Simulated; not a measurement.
# The valence band of LaAuSb as photoemission sees it, part 3 of 3

What would valence photoemission of LaAuSb look like, and what sets its shape?

DFT, PBE, plane-wave PAW, default files, scalar-relativistic (the session's first sound run).

So far. Step 4 (With a Hubbard U): Of the bands kept, 2 cross the Fermi level on this path. Step 5 (With LDA): Of the bands kept, 2 cross the Fermi level on this path.

## Step 6: Other settings

This step: DFT, PBE, plane-wave PAW, default files, scalar-relativistic; changed: hamiltonian.dispersion = "d3bjatm", basis.ecutwfc = "300 eV".

Other settings are tried.

input.yaml

```yaml
crystal:
  lattice:
    - [4.63839, 0.0, 0.0]
    - [-2.319195, 4.0169635727, 0.0]
    - [0.0, 0.0, 16.83143]
  atoms:
    - { symbol: Au, position: [0.6666666667, 0.3333333333, 0.34258] }
    - { symbol: Au, position: [0.3333333333, 0.6666666667, 0.84258] }
    - { symbol: Au, position: [0.6666666667, 0.3333333333, 0.15742] }
    - { symbol: Au, position: [0.3333333333, 0.6666666667, 0.65742] }
    - { symbol: La, position: [0.0, 0.0, 0.75] }
    - { symbol: La, position: [0.0, 0.0, 0.25] }
    - { symbol: La, position: [0.0, 0.0, 0.5] }
    - { symbol: La, position: [0.0, 0.0, 0.0] }
    - { symbol: Sb, position: [0.6666666667, 0.3333333333, 0.8872] }
    - { symbol: Sb, position: [0.3333333333, 0.6666666667, 0.3872] }
    - { symbol: Sb, position: [0.6666666667, 0.3333333333, 0.6128] }
    - { symbol: Sb, position: [0.3333333333, 0.6666666667, 0.1128] }
kpoints:
  mp_grid: { grid: [12, 12, 2] }
scf:
  occupations: { method: fermi_dirac, width: 0.05 }
  n_extra_bands: 28
hamiltonian:
  xc: pbe
  pseudopotentials: { kind: paw }
  dispersion: d3bjatm
output:
  forces: true
  stress: true
  dos:
    projected: true
    de: 0.05
    e_range: [-30, 12]
    nscf_kmesh: { grid: [12, 12, 4] }
basis:
  ecutwfc: "300 eV"
```

Launch:

```console
$ dft run input.yaml --threads 4 --pin off --max-ram 8192MiB --backend cpu --events-out ev --progress --plain --runs-dir out
```

Numbers of over 12 decimals in the logs are rounded to 6 here.

Output:

```text
Warning: basis.ecutwfc = 300 eV is below the records' recommended 420 eV, and the density's cutoff is lower with it unless basis.ecutrho_ratio is high enough to keep the records' density cutoff: compare with a run at a higher cutoff
[...]
Crystal: 12 atoms, lattice volume = 313.607 Å³
Basis set: ecut = 300 eV, 3779 PW (Γ), exchange–correlation on 54×54×192 points (8 copies of the dense FFT grid, shifted against one another)
Bands: 118, of which v1, the nominal top of the filled ones, is band 90 counted from 1 (89 counted from 0)
Symmetry: 24 space group operations
[...]
k-points: 38 of 288
[...]
SCF iter   1: F=—  HF=-103552.020806 eV  |F-HF|=—  |Δ(HF+E_count)|=         —  Δρ=4.08e-3  dr2=2.11e-2  ethr=1.77e-3  ⟨swp⟩=6.6  Hψ=16139  notcnv=0
[...]
SCF iter   7: F=-103552.026264 eV  HF=-103552.026264 eV  |F-HF|=3.07e-8  |Δ(HF+E_count)|=   1.89e-7  Δρ=3.77e-6  dr2=6.28e-8  ethr=5.56e-11  ⟨swp⟩=9.4  Hψ=21216  notcnv=0
SCF 1 converged in 7 iterations: F = -103552.026264 eV  dr2 = 6.28e-8
[...]
SCF converged after 7 iterations
Free energy (F): -103552.026264 eV
[...]
Internal energy: -103552.021066 eV  (E = F + TS)
E sigma→0 (E₀):  -103552.023665 eV
Entropy (-TS):   -0.005199 eV (-0.433 meV/atom)
Fermi energy:    13.945758 eV
[...]
--- Forces (eV/Å), atoms counted from 1 ---
  atom   1  Au    -0.00000000     0.00000000    -0.13627175
  atom   2  Au     0.00000000    -0.00000000    -0.13627175
  atom   3  Au    -0.00000000     0.00000000     0.13627175
  atom   4  Au     0.00000000    -0.00000000     0.13627175
  atom   5  La     0.00000000     0.00000000     0.00000000
  atom   6  La     0.00000000    -0.00000000     0.00000000
  atom   7  La     0.00000000     0.00000000     0.00000000
  atom   8  La    -0.00000000     0.00000000     0.00000000
  atom   9  Sb     0.00000000     0.00000000     0.20974459
  atom  10  Sb     0.00000000    -0.00000000     0.20974459
  atom  11  Sb     0.00000000     0.00000000    -0.20974459
  atom  12  Sb     0.00000000    -0.00000000    -0.20974459
  max |Σ_I F_I| component: 1.09e-16 eV/Å
--- Stress (GPa, compression-positive) ---
        0.959342       0.000000       0.000000
        0.000000       0.959342       0.000000
        0.000000       0.000000      -0.378200
  P = ⅓ Tr σ = 0.5135 GPa (5.135 kbar)
--- Band table (eV; the first three rows and the last of 38) ---
  k-point 0: bands = [... 86 lower, 13.3811, 13.7177, 13.7384, 13.7625, 13.7625, 14.4782, 14.4782, 14.5348, ... 24 higher]
  k-point 1: bands = [... 86 lower, 13.4483, 13.4483, 13.5262, 13.5262, 14.0815, 14.0815, 14.6756, 14.6756, ... 24 higher]
  k-point 2: bands = [... 86 lower, 13.2119, 13.4628, 13.4951, 13.8517, 14.1149, 14.3299, 14.4778, 14.6368, ... 24 higher]
  k-point 37: bands = [... 86 lower, 12.0159, 12.0159, 13.0606, 13.0606, 14.9665, 14.9665, 14.9980, 14.9980, ... 24 higher]
```

Elapsed: 85 s, on 4 threads of Arm Neoverse N1, shared host; peak memory 1.2 GiB; 4.8 min of CPU time.

Residual by cycle:

cycle, log10 residual and a bar from the least value:
```
        1       -1.7 ##############################
        2       -2.4 ##########################
        3       -3.6 ###################
        4       -4.3 ################
        5       -5.2 ###########
        6       -6.1 ######
        7       -7.2
```

The run finished with changed settings (hamiltonian.dispersion = "d3bjatm" and basis.ecutwfc = "300 eV"); it serves as a test.

The two runs compared:

```tsv
quantity	this run	sound run	difference
smearing term TS (eV)	0.0051989	0.0051903	8.6e-6
Fermi energy (eV)	13.946	13.943	0.00323
gap by band count (eV)	-0.089235	-0.093412	0.00418
pressure (GPa)	0.51349	3.2480	-2.73
share of occupied states in no projected shell (of the occupied states in the window)	0.0057	0.0058	-1.0e-4
```

The two runs differ clearly in the pressure: 0.513 GPa against 3.25 GPa.

## Step 7: Outcome

| Quantity | Value |
| --- | --- |
| least gap on the mesh and the path | under 0.05 eV or none |
| strongest listed peak within 13 eV of the zero, at 1486.7 eV | 5.1 eV binding, mostly Au 5d |
| strongest listed peak within 13 eV of the zero, at 21.2 eV | 5.1 eV binding, mostly Au 5d |
| Au 5d centre of the filled part | -4.90 eV (9.6 states an atom) |
| PBE (4.4 min on 4 threads) | no clear gap, highest Al Kα peak within 13 eV at 5.1 eV (Au 5d) |
| +U (5.4 min on 4 threads) | no clear gap, highest Al Kα peak within 13 eV at 5.2 eV (Au 5d) |
| LDA (4.4 min on 4 threads) | no clear gap, highest Al Kα peak within 13 eV at 5.1 eV (Au 5d) |

In words: LaAuSb is without a gap at the base level, and its valence spectrum changes with photon energy as the shells' cross sections do. At 21.2 eV the valence spectrum has its highest listed peaks within 10.8 eV at 1.9 eV (mixed, La 5d leading) and 5.1 eV (Au 5d). At 1486.7 eV the valence spectrum has its highest listed peak within 13 eV at 5.1 eV (Au 5d), and the deeper Sb 4d line at 28.9 eV is higher still (without the spin–orbit splitting that a measurement shows). The shell named is the one with most of the intensity, cross sections included, not always the one with most states there. At 21.2 eV the area is led by Au 5d (74 %), at 8047.8 eV by Au 5d (42 %). Kohn–Sham levels aren't quasiparticle energies, so peak positions are approximate. Semilocal functionals underbind filled localised shells, so the Au 5d and Sb 4d peak should lie deeper in a measurement, and spin–orbit coupling splits d and f lines of heavy atoms. Each run has its own recipe for the spectra (widths, photon energies, in some runs the light), so peak heights and places can differ between runs for that reason too. Spin–orbit coupling is left out, which matters for the heavy atoms here.

[Logs are printed without paths, hosts, clocks, repeated set-up lines and the standing remarks that a program may print on its own settings, such as how far it seeks lower states.]

[Hosts, paths, dates, database ids (printed as entryN), source tags and the programs' standing remarks are cut or masked in the printed files.]

[Maps of the electrostatic potential energy from the program leave out the sawtooth potential of an applied field or a dipole correction, so their vacuum need not be flat; work functions include it.]

[Peak lists hold at most the 14 tallest peaks of each spectrum; further lines can be left out.]
